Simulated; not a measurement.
# Ga_C (0) in a 128-atom cell of C (Fd-3m)

How does the lattice of C (Fd-3m) respond to Ga_C at charge 0, and which states lie at the filling edge? The model is a cell of 128 host atoms with 1 C taken out and 1 Ga put in.

Calculated with an electronic-structure code; plane-wave PAW DFT, PBEsol; relaxation and single points of a defect supercell.

**1. Set-up**

The cell holds 128 atoms: 127 C and 1 Ga. Cell: a = 10.052 Å, b = 10.052 Å, c = 10.052 Å, α = 60.0°, β = 60.0°, γ = 60.0°. It derives from C (space group Fd-3m). Nearest the centre at fractional (0.500, 0.500, 0.500): Ga85 at 0.00 Å, C86 at 1.54 Å, C54 at 1.54 Å, C78 at 1.54 Å, C84 at 1.54 Å, C83 at 2.51 Å, C93 at 2.51 Å, C87 at 2.51 Å.

Screening for the image-charge correction: ε∞ = 5.87, ε0 = 5.87, from a response run on this crystal (DFPT, PBEsol) at that run's own cell.

The cell's shortest repeat is 10.1 Å.

The total moment is held at 1 μB.

**2. Relaxing the atoms, PBEsol**

Random displacements of about 0.05 Å break the site symmetry at the start, so that the relaxation can reach a distorted minimum if there is one. Forces are taken at one point at (¼, ¼, ¼). The electron count is odd, so at least one spin is unpaired; this run locks the moment at 1 μB.

File q0_M1.relax/input.yaml:

```yaml
crystal:
  lattice:
    - [0.0, 7.107606, 7.107606]
    - [7.107606, 0.0, 7.107606]
    - [7.107606, 7.107606, 0.0]
  atoms:
    - { symbol: C, position: [0.0, 0.0, 0.0] }
    - { symbol: C, position: [0.0625, 0.0625, 0.0625] }
[... 19 atom lines left out ...]
    - { symbol: C, position: [0.0625, 0.5625, 0.5625] }
[... 1 atom line left out ...]
    - { symbol: C, position: [0.0625, 0.5625, 0.8125] }
[... 5 atom lines left out ...]
    - { symbol: C, position: [0.0625, 0.8125, 0.5625] }
[... 15 atom lines left out ...]
    - { symbol: C, position: [0.3125, 0.3125, 0.5625] }
    - { symbol: C, position: [0.25, 0.25, 0.75] }
    - { symbol: C, position: [0.3125, 0.3125, 0.8125] }
[... 3 atom lines left out ...]
    - { symbol: C, position: [0.3125, 0.5625, 0.3125] }
    - { symbol: C, position: [0.25, 0.5, 0.5] }
    - { symbol: C, position: [0.3125, 0.5625, 0.5625] }
    - { symbol: C, position: [0.25, 0.5, 0.75] }
    - { symbol: C, position: [0.3125, 0.5625, 0.8125] }
[... 2 atom lines left out ...]
    - { symbol: C, position: [0.25, 0.75, 0.25] }
    - { symbol: C, position: [0.3125, 0.8125, 0.3125] }
    - { symbol: C, position: [0.25, 0.75, 0.5] }
    - { symbol: C, position: [0.3125, 0.8125, 0.5625] }
    - { symbol: C, position: [0.25, 0.75, 0.75] }
[... 6 atom lines left out ...]
    - { symbol: C, position: [0.5625, 0.0625, 0.5625] }
[... 1 atom line left out ...]
    - { symbol: C, position: [0.5625, 0.0625, 0.8125] }
[... 3 atom lines left out ...]
    - { symbol: C, position: [0.5625, 0.3125, 0.3125] }
    - { symbol: C, position: [0.5, 0.25, 0.5] }
    - { symbol: C, position: [0.5625, 0.3125, 0.5625] }
    - { symbol: C, position: [0.5, 0.25, 0.75] }
    - { symbol: C, position: [0.5625, 0.3125, 0.8125] }
[... 1 atom line left out ...]
    - { symbol: C, position: [0.5625, 0.5625, 0.0625] }
    - { symbol: C, position: [0.5, 0.5, 0.25] }
    - { symbol: C, position: [0.5625, 0.5625, 0.3125] }
    - { symbol: Ga, position: [0.5, 0.5, 0.5] }
    - { symbol: C, position: [0.5625, 0.5625, 0.5625] }
    - { symbol: C, position: [0.5, 0.5, 0.75] }
    - { symbol: C, position: [0.5625, 0.5625, 0.8125] }
[... 1 atom line left out ...]
    - { symbol: C, position: [0.5625, 0.8125, 0.0625] }
    - { symbol: C, position: [0.5, 0.75, 0.25] }
    - { symbol: C, position: [0.5625, 0.8125, 0.3125] }
    - { symbol: C, position: [0.5, 0.75, 0.5] }
    - { symbol: C, position: [0.5625, 0.8125, 0.5625] }
[... 7 atom lines left out ...]
    - { symbol: C, position: [0.8125, 0.0625, 0.5625] }
[... 4 atom lines left out ...]
    - { symbol: C, position: [0.75, 0.25, 0.25] }
    - { symbol: C, position: [0.8125, 0.3125, 0.3125] }
    - { symbol: C, position: [0.75, 0.25, 0.5] }
    - { symbol: C, position: [0.8125, 0.3125, 0.5625] }
    - { symbol: C, position: [0.75, 0.25, 0.75] }
[... 3 atom lines left out ...]
    - { symbol: C, position: [0.75, 0.5, 0.25] }
    - { symbol: C, position: [0.8125, 0.5625, 0.3125] }
    - { symbol: C, position: [0.75, 0.5, 0.5] }
[... 5 atom lines left out ...]
    - { symbol: C, position: [0.75, 0.75, 0.25] }
[... 4 atom lines left out ...]
    - { symbol: C, position: [0.8125, 0.8125, 0.8125] }
  host:
    repeats: [4, 4, 4]
    atoms:
      - { symbol: C, position: [0.0, 0.0, 0.0] }
      - { symbol: C, position: [0.25, 0.25, 0.25] }
basis:
  ecutwfc: 420
  xc_grid: 2
hamiltonian:
  xc: pbesol
kpoints:
  mp_grid: { grid: [1, 1, 1], shift: [0.25, 0.25, 0.25] }
magnetization:
  spin_polarized: true
  initial_magnetization: 1
  spin_locking: { lock_magnetization: hard }
scf:
  occupations: { method: fixed }
  max_iter: 60
output:
  forces: true
  charged_corrections:
    epsilon: 5.87
    static_epsilon: 5.87
    defect_position: [0.5, 0.5, 0.5]
relax:
  f_tol: 0.02
  max_steps: 80
  random_displacement: { amplitude: 0.05, seed: 3443 }
checkpoint:
  write: "../q0_M1.relax.run"
  compress: false
  write_wavefunctions: true
  write_every: 100000
```

Started as:

```
> dft run input.yaml --threads 8 --pin off --max-ram 22609MiB --backend cpu --events-out ev --progress --plain --runs-dir out
```

Numbers of over 12 decimals in the logs are rounded to 6 here.

The program printed:

```text
[... repeated set-up lines and file paths are left out, and long positions are rounded to six places ...]
Engine: dft, aarch64-unknown-linux-gnu
Pseudopotentials: kind: paw
Pseudopotential: C, paw, valence charge 4, recommended cutoff 420 eV (normal), C.paw
Pseudopotential: Ga, paw, valence charge 13, recommended cutoff 420 eV (normal), Ga.paw
Functional definition: PBEsol
  exchange = pbesol_x
  correlation = pbesol_c
Crystal: 128 atoms, lattice volume = 718.125 Å³
Basis set: ecut = 420 eV, 14163 PW (Γ), exchange–correlation on 144×144×144 points (8 copies of the dense FFT grid, shifted against one another)
Bands: 389, of which v1, the nominal top of the filled ones, is band 261 counted from 1 (260 counted from 0)
Symmetry: 1 space group operations
k-points: 1
Non-local potential: C, projectors of the file, l = 0: 2, l = 1: 2, l = 2: 1
Non-local potential: Ga, projectors of the file, l = 0: 2, l = 1: 2, l = 2: 3, l = 3: 1
PAW form: soft (Blöchl's): semilocal exchange-correlation on the pseudo side does not see the compensation charge
PAW frozen core: C, regenerated for the run's functional, and the local potential with it (the file was generated under x = pbe(κ = 0.804, μ = 0.219515), c = pbe(β = 0.066725))
PAW frozen core: Ga, regenerated for the run's functional, and the local potential with it (the file was generated under x = pbe(κ = 0.804, μ = 0.219515), c = pbe(β = 0.066725))
PAW one-centre angular grid: C, 110 points (default); XC on 64 Gauss nodes
PAW one-centre angular grid: Ga, 590 points (default); XC on 64 Gauss nodes
Initial density: superposition of atomic densities (chi_scale 0.1, normalization cell, long waves kept (reshape's long-wave potential 0.33 eV rms))
Starting moments: Σ|m| = 1 μB on 128 of 128 sites
Initial wavefunctions: pseudopotential atomic-orbital guess
Functional: x = pbesol(κ = 0.804, μ = 0.123457), c = pbesol(β = 0.046)
SCF iter   1: F=—  HF=-35086.149538 eV  |F-HF|=—  |Δ(HF+E_count)|=         —  Δρ=7.35e-2 (↑7.35e-2 ↓7.28e-2)  dr2=1.29e2  dr2_m=9.47e-3  M=1.000 μB ∫|m|=1.003 μB  β_m=0.30  ethr=3.10e-3  ⟨swp⟩=4.0  Hψ=2640  notcnv=0  defer=238
preconditioner: auto → Resta (q_TF=auto, 2.586 Å⁻¹)  ε∞=4.3  [insulator: Δε(μ)=0.201 eV  Ē_g=17.433 eV  n_scr=180 (ndim 8)  ℏωp=31.6 eV  f_vac=0.000  ε∞_Penn≈4.3]
spin=Collinear: Resta preconditioning applied to the charge; magnetization (m = ρ↑ − ρ↓) channel mixes plain (no charge-response kernel on spin).
SCF iter   2: F=—  HF=-35065.801425 eV  |F-HF|=—  |Δ(HF+E_count)|=    2.03e1  Δρ=5.26e-2 (↑5.26e-2 ↓5.20e-2)  dr2=6.37e1  dr2_m=4.25e-3  M=1.000 μB ∫|m|=1.011 μB  β_m=0.65  ethr=3.10e-3  ⟨swp⟩=2.0  Hψ=1298  notcnv=0  defer=245
SCF iter   3: F=—  HF=-35044.756701 eV  |F-HF|=—  |Δ(HF+E_count)|=    2.10e1  Δρ=6.92e-3 (↑6.21e-3 ↓6.92e-3)  dr2=8.87e-1  dr2_m=2.14e-2  M=1.000 μB ∫|m|=1.051 μB  β_m=0.65  ethr=3.10e-3  ⟨swp⟩=3.0  Hψ=1081  notcnv=0  defer=244
SCF iter   4: F=—  HF=-35044.572094 eV  |F-HF|=—  |Δ(HF+E_count)|=   1.85e-1  Δρ=3.72e-3 (↑3.21e-3 ↓3.72e-3)  dr2=2.07e-1  dr2_m=3.87e-3  M=1.000 μB ∫|m|=1.056 μB  β_m=0.61  ethr=1.70e-4  ⟨swp⟩=3.0  Hψ=1489  notcnv=0  defer=253
SCF iter   5: F=—  HF=-35044.535666 eV  |F-HF|=—  |Δ(HF+E_count)|=   3.64e-2  Δρ=1.14e-3 (↑1.14e-3 ↓1.13e-3)  dr2=2.11e-2  dr2_m=7.07e-5  M=1.000 μB ∫|m|=1.057 μB  β_m=0.67  ethr=3.98e-5  ⟨swp⟩=3.0  Hψ=1032  notcnv=0  defer=253
SCF iter   6: F=—  HF=-35044.545086 eV  |F-HF|=—  |Δ(HF+E_count)|=   9.42e-3  Δρ=5.04e-4 (↑4.48e-4 ↓5.04e-4)  dr2=3.46e-3  dr2_m=9.25e-5  M=1.000 μB ∫|m|=1.060 μB  β_m=0.73  ethr=4.05e-6  ⟨swp⟩=2.0  Hψ=1008  notcnv=0  defer=253
SCF iter   7: F=—  HF=-35044.546689 eV  |F-HF|=—  |Δ(HF+E_count)|=   1.60e-3  Δρ=8.16e-5 (↑8.11e-5 ↓8.16e-5)  dr2=9.44e-5  dr2_m=1.92e-6  M=1.000 μB ∫|m|=1.061 μB  β_m=0.77  ethr=6.64e-7  ⟨swp⟩=3.0  Hψ=1312  notcnv=0  defer=253
SCF iter   8: F=—  HF=-35044.546793 eV  |F-HF|=—  |Δ(HF+E_count)|=   1.04e-4  Δρ=2.66e-5 (↑1.74e-5 ↓2.66e-5)  dr2=9.95e-6  dr2_m=5.76e-7  M=1.000 μB ∫|m|=1.062 μB  β_m=0.78  ethr=1.92e-9  ⟨swp⟩=4.0  Hψ=1905  notcnv=0
SCF iter   9: F=—  HF=-35044.546796 eV  |F-HF|=—  |Δ(HF+E_count)|=   3.69e-6  Δρ=1.13e-5 (↑6.47e-6 ↓1.13e-5)  dr2=1.89e-6  dr2_m=1.22e-7  M=1.000 μB ∫|m|=1.062 μB  β_m=0.75  ethr=1.91e-9  ⟨swp⟩=4.0  Hψ=1779  notcnv=0
SCF iter  10: F=-35044.546796 eV  HF=-35044.546796 eV  |F-HF|=1.83e-8  |Δ(HF+E_count)|=   4.38e-8  Δρ=1.80e-6 (↑1.80e-6 ↓1.55e-6)  dr2=4.77e-8  dr2_m=3.21e-9  M=1.000 μB ∫|m|=1.062 μB  ethr=3.63e-10  ⟨swp⟩=3.0  Hψ=1322  notcnv=0
SCF 1 converged in 10 iterations: F = -35044.546796 eV  dr2 = 4.77e-8
  greatest PAW one-centre occupation: 0.996 electrons in one spin orbital (limit 2), on the Ga atom at site 84 (counted from 0), in its partial waves of l = 2
relax step   1: F+E_penalty+E_count = -35044.54679625 eV  Δ(F+E_penalty+E_count) = +0.000e0 eV  max|allowed force component| = 1.119e1 eV/Å  Δτ_max = 0.0000 Å  (10 SCF iters, dr2 threshold 1.00e-5 eV, accepted)
[... the SCF cycles and remarks between the steps are left out from here to the last step ...]
relax step   2: F+E_penalty+E_count = -35054.79336132 eV  Δ(F+E_penalty+E_count) = -1.025e1 eV  max|allowed force component| = 4.746e0 eV/Å  Δτ_max = 0.1282 Å  (7 SCF iters, dr2 threshold 1.00e-4 eV, accepted)
relax step   3: F+E_penalty+E_count = -35056.66691175 eV  Δ(F+E_penalty+E_count) = -1.874e0 eV  max|allowed force component| = 2.350e0 eV/Å  Δτ_max = 0.2000 Å  (7 SCF iters, dr2 threshold 1.00e-4 eV, accepted)
relax step   4: F+E_penalty+E_count = -35057.15443211 eV  Δ(F+E_penalty+E_count) = -4.875e-1 eV  max|allowed force component| = 8.621e-1 eV/Å  Δτ_max = 0.1162 Å  (7 SCF iters, dr2 threshold 1.00e-4 eV, accepted)
relax step   5: F+E_penalty+E_count = -35055.86366313 eV  Δ(F+E_penalty+E_count) = +1.291e0 eV  max|allowed force component| = 3.316e0 eV/Å  Δτ_max = 0.1582 Å  (6 SCF iters, dr2 threshold 1.00e-4 eV, rejected (line search))
relax step   6: F+E_penalty+E_count = -35057.19625940 eV  Δ(F+E_penalty+E_count) = -4.183e-2 eV  max|allowed force component| = 7.241e-2 eV/Å  Δτ_max = 0.0285 Å  (10 SCF iters, accepted)
relax step   7: F+E_penalty+E_count = -35057.19756351 eV  Δ(F+E_penalty+E_count) = -1.304e-3 eV  max|allowed force component| = 2.917e-2 eV/Å  Δτ_max = 0.0024 Å  (6 SCF iters, accepted)
relax step   8: F+E_penalty+E_count = -35057.19766201 eV  Δ(F+E_penalty+E_count) = -9.849e-5 eV  max|allowed force component| = 1.191e-2 eV/Å  Δτ_max = 0.0010 Å  (5 SCF iters, accepted)
relax step   9: F+E_penalty+E_count = -35057.19767776 eV  Δ(F+E_penalty+E_count) = -1.576e-5 eV  max|allowed force component| = 7.536e-3 eV/Å  Δτ_max = 0.0005 Å  (6 SCF iters, accepted)
relax step  10: F+E_penalty+E_count = -35057.19769082 eV  Δ(F+E_penalty+E_count) = -1.306e-5 eV  max|allowed force component| = 5.833e-3 eV/Å  Δτ_max = 0.0007 Å  (6 SCF iters, accepted)
relax step  11: F+E_penalty+E_count = -35057.19770230 eV  Δ(F+E_penalty+E_count) = -1.148e-5 eV  max|allowed force component| = 6.255e-3 eV/Å  Δτ_max = 0.0006 Å  (6 SCF iters, accepted)
SCF iter   1: F=—  HF=-35057.198591 eV  |F-HF|=—  |Δ(HF+E_count)|=         —  Δρ=2.62e-4 (↑4.21e-5 ↓2.62e-4)  dr2=9.34e-4  dr2_m=1.04e-4  M=1.000 μB ∫|m|=1.079 μB  β_m=0.30  ethr=1.99e-6  ⟨swp⟩=3.0  Hψ=946  notcnv=0  defer=241
SCF iter   2: F=—  HF=-35057.198497 eV  |F-HF|=—  |Δ(HF+E_count)|=   9.42e-5  Δρ=6.99e-5 (↑3.64e-5 ↓6.99e-5)  dr2=4.18e-5  dr2_m=8.62e-6  M=1.000 μB ∫|m|=1.079 μB  β_m=0.34  ethr=1.79e-7  ⟨swp⟩=2.0  Hψ=841  notcnv=0  defer=241
SCF iter   3: F=—  HF=-35057.197714 eV  |F-HF|=—  |Δ(HF+E_count)|=   7.83e-4  Δρ=3.35e-5 (↑2.30e-5 ↓3.35e-5)  dr2=9.38e-6  dr2_m=2.07e-6  M=1.000 μB ∫|m|=1.079 μB  β_m=0.56  ethr=8.01e-9  ⟨swp⟩=2.0  Hψ=646  notcnv=0  defer=241
SCF iter   4: F=—  HF=-35057.197712 eV  |F-HF|=—  |Δ(HF+E_count)|=   1.53e-6  Δρ=5.66e-6 (↑5.66e-6 ↓4.51e-6)  dr2=6.92e-7  dr2_m=1.43e-8  M=1.000 μB ∫|m|=1.079 μB  β_m=0.57  ethr=1.80e-9  ⟨swp⟩=2.5  Hψ=986  notcnv=0  defer=241
iter 5 did not close the SCF: its close was put off for a magnetic moment that had not settled (scf_convergence_deferred on its scf_iter line)
SCF iter   5: F=-35057.197712 eV  HF=-35057.197712 eV  |F-HF|=5.00e-9  |Δ(HF+E_count)|=   8.11e-8  Δρ=1.67e-6 (↑1.67e-6 ↓1.51e-6)  dr2=2.67e-8  dr2_m=6.77e-9  M=1.000 μB ∫|m|=1.079 μB  β_m=0.79  ethr=1.92e-11  ⟨swp⟩=4.5  Hψ=1876  notcnv=0
iter 6 did not close the SCF: its close was put off for a magnetic moment that had not settled (scf_convergence_deferred on its scf_iter line)
SCF iter   6: F=-35057.197712 eV  HF=-35057.197712 eV  |F-HF|=1.23e-8  |Δ(HF+E_count)|=   5.01e-9  Δρ=8.72e-7 (↑2.54e-7 ↓8.72e-7)  dr2=1.48e-8  dr2_m=1.04e-9  M=1.000 μB ∫|m|=1.079 μB  β_m=0.83  ethr=5.12e-12  ⟨swp⟩=1.0  Hψ=1832  notcnv=0
SCF iter   7: F=-35057.197712 eV  HF=-35057.197712 eV  |F-HF|=2.11e-10  |Δ(HF+E_count)|=   1.57e-9  Δρ=1.45e-7 (↑6.29e-8 ↓1.45e-7)  dr2=2.79e-10  dr2_m=1.92e-11  M=1.000 μB ∫|m|=1.079 μB  ethr=2.84e-12  ⟨swp⟩=1.0  Hψ=1489  notcnv=0
SCF 12 converged in 7 iterations: F = -35057.197712 eV  dr2 = 2.79e-10
relax step  12: F+E_penalty+E_count = -35057.19771214 eV  Δ(F+E_penalty+E_count) = -9.841e-6 eV  max|allowed force component| = 1.209e-2 eV/Å  Δτ_max = 0.0009 Å  (7 SCF iters, accepted)
NSCF: frozen V_eff on 1 k-points
the band table was solved once a step of the walk had ended and its energy, with any forces and stress, was formed, with the checks that follow a solve (3574 applications of the Hamiltonian). They found nothing against the state; [...]
SCF converged after 7 iterations
Stability checked in part: among states of this total moment the steps that led to this state did not find it unstable. No probe was made; neither looks for a lower state of another moment (fixed_total_moment; see scf.lower_state_search)
Magnetization: 1.0000 μB (261.0000 up, 260.0000 down)
Absolute magnetization: 1.0826 μB (∫|ρ↑−ρ↓|, with the PAW one-centre terms)
Spin contamination: 0.0008 ħ² per cell (⟨S²⟩ above its minimum at these occupations)
Per-site moments (μB) at R_I (Å): [(0.000241222, 0.634258), (0.00135689, 0.634065), (0.00024021, 0.633832), [... 125 left out ...]
Free energy (F): -35057.197712 eV
Harris-Foulkes:  -35057.197712 eV  (|F-HF|=2.11e-10)
Internal energy: -35057.197712 eV  (E = F + TS)
E sigma→0 (E₀):  -35057.197712 eV
Fermi energy:    14.088252 (↑ 14.012775, ↓ 14.088252) eV
--- Per-component energies (eV) ---
  E_band       = 2357.475569
  E_kinetic    = 11906.860052
  E_local      = -9590.822988  (includes V_loc(G=0)·N_el)
  E_nonlocal   = 3826.513479
  E_hartree    = 2613.706167
  E_xc         = -6236.747342
  E_vxc        = -7740.041007  (∫ρ·V_xc dr)
  E_paw        = -14059.779791  (= ΣΔE_a)
  E_vpaw       = -1272.447403  (= ΣTr[D̂ρ^β])
  E_aug_tail   = 0.000930  (compensation charges beyond the density's cutoff)
  E_ewald      = -23520.470961
  E_core_change = 3.542742  (= ΣΔE_core)
  E_smearing   = -0.000000  (= −TS)
  E_closure    = -0.000000  (closes the sum)
  Σ components = -35057.197712   (vs F -35057.197712, Δ=0.00e0)
--- Forces (eV/Å), atoms counted from 1 ---
  atom   1  C      0.00007068    -0.00001169    -0.00017443
  atom   2  C     -0.00003300    -0.00003533    -0.00036712
  [... 51 atoms left out ...]
  atom  54  C      0.00247494    -0.00153300    -0.00160725
  [... 22 atoms left out ...]
  atom  77  C     -0.00194873     0.00170498    -0.00012973
  atom  78  C      0.00198019     0.00030613     0.00367059
  atom  79  C     -0.00187622     0.00198985    -0.00134256
  [... 3 atoms left out ...]
  atom  83  C      0.00014209     0.00113312    -0.00050404
  atom  84  C      0.00264196     0.00526643    -0.00009787
  atom  85  Ga    -0.00488593    -0.01209448    -0.00508142
  atom  86  C      0.00015880     0.00372677     0.00452069
  [... 4 atoms left out ...]
  atom  91  C      0.00029046     0.00057771    -0.00020338
  [... 1 atom left out ...]
  atom  93  C     -0.00017245     0.00145329     0.00122544
  [... 35 atoms left out ...]
  max |Σ_I F_I| component: 1.62e-5 eV/Å
--- Band table (eV) ---
  k-point 0 ↑: bands = ["-7.9457", "-7.0825", "-6.5559", "-6.5312", [... 381 left out ...] "24.5793", "24.5862", "24.6211", "24.6393"]
  k-point 0 ↓: bands = ["-7.9352", "-7.0720", "-6.5384", "-6.5212", [... 381 left out ...] "24.5916", "24.5956", "24.6327", "24.6534"]
--- Relaxed structure (12 steps of the walk, 11 accepted, 0 SCFs on fresh bases) ---
  F+E_penalty+E_count = -35057.19771214 eV   max|allowed force component| = 1.209e-2 eV/Å
  atoms:
    - { symbol: C, position: [-0.000123, -0.000348, 0.000208] }
    - { symbol: C, position: [0.062456, 0.062087, 0.062785] }
    [... 51 atoms left out ...]
    - { symbol: C, position: [0.282756, 0.569443, 0.574295] }
    [... 22 atoms left out ...]
    - { symbol: C, position: [0.500473, 0.245161, 0.500808] }
    - { symbol: C, position: [0.572111, 0.280841, 0.572423] }
    - { symbol: C, position: [0.499905, 0.246722, 0.752514] }
    [... 3 atoms left out ...]
    - { symbol: C, position: [0.501437, 0.500776, 0.244069] }
    - { symbol: C, position: [0.573982, 0.569442, 0.283041] }
    - { symbol: Ga, position: [0.499188, 0.503020, 0.499505] }
    - { symbol: C, position: [0.572596, 0.571520, 0.572940] }
    [... 4 atoms left out ...]
    - { symbol: C, position: [0.501140, 0.752391, 0.245549] }
    [... 1 atom left out ...]
    - { symbol: C, position: [0.501529, 0.753155, 0.501873] }
    [... 35 atoms left out ...]
```

Wall time 4.9 min (8 threads of Arm Neoverse V2, shared host); peak memory 3.5 GiB.

The steps of the relaxation:

```tsv
step	energy less that of the first step (eV)	largest force component (eV/Å)
1	0.0000	11.1931
2	-10.2466	4.7461
3	-12.1201	2.3496
4	-12.6076	0.8621
5	-11.3169	3.3160
6	-12.6495	0.0724
7	-12.6508	0.0292
8	-12.6509	0.0119
9	-12.6509	0.0075
10	-12.6509	0.0058
11	-12.6509	0.0063
12	-12.6509	0.0121
```

Relaxation step 5 was tried and not accepted.

The atoms that moved most (Å, from the sites as typed, ahead of the random displacement, the mean shift of all atoms taken out):

```tsv
atom	dx	dy	dz	length
C78	-0.154	0.138	-0.154	0.258
C84	-0.160	-0.129	0.134	0.245
C54	0.134	-0.129	-0.159	0.245
C86	0.139	0.145	0.139	0.244
C55	0.040	-0.023	-0.040	0.061
C115	-0.040	-0.023	0.040	0.061
C93	0.036	0.023	0.036	0.056
C87	0.038	0.033	0.024	0.056
```

The largest force component ends at 0.0121 eV/Å, within the tolerance of 0.02 eV/Å. The energy fell by 12.65 eV, counted from the randomly displaced start.

Neighbours of Ga85 at the end:

```tsv
atom	distance (Å)
C86	1.768
C54	1.777
C84	1.777
C78	1.824
C91	2.530
C61	2.530
C93	2.538
C117	2.558
C87	2.558
C79	2.560
C109	2.560
C83	2.568
C53	2.568
C115	2.570
C55	2.570
C77	2.579
```

(Continued in part 2 of 2.)

[Logs are printed without paths, hosts, clocks, repeated set-up lines and the standing remarks that a program may print on its own settings, such as how far it seeks lower states.]

[Hosts, paths, dates, database ids (printed as entryN), source tags and the programs' standing remarks are cut or masked in the printed files.]

[A defect's name tells the site on which it was built; relaxed atoms can leave that site.]

[For some hosts the program warned that the k-mesh of the response run may be too coarse for force constants and the static dielectric constant; such warnings are not shown here.]
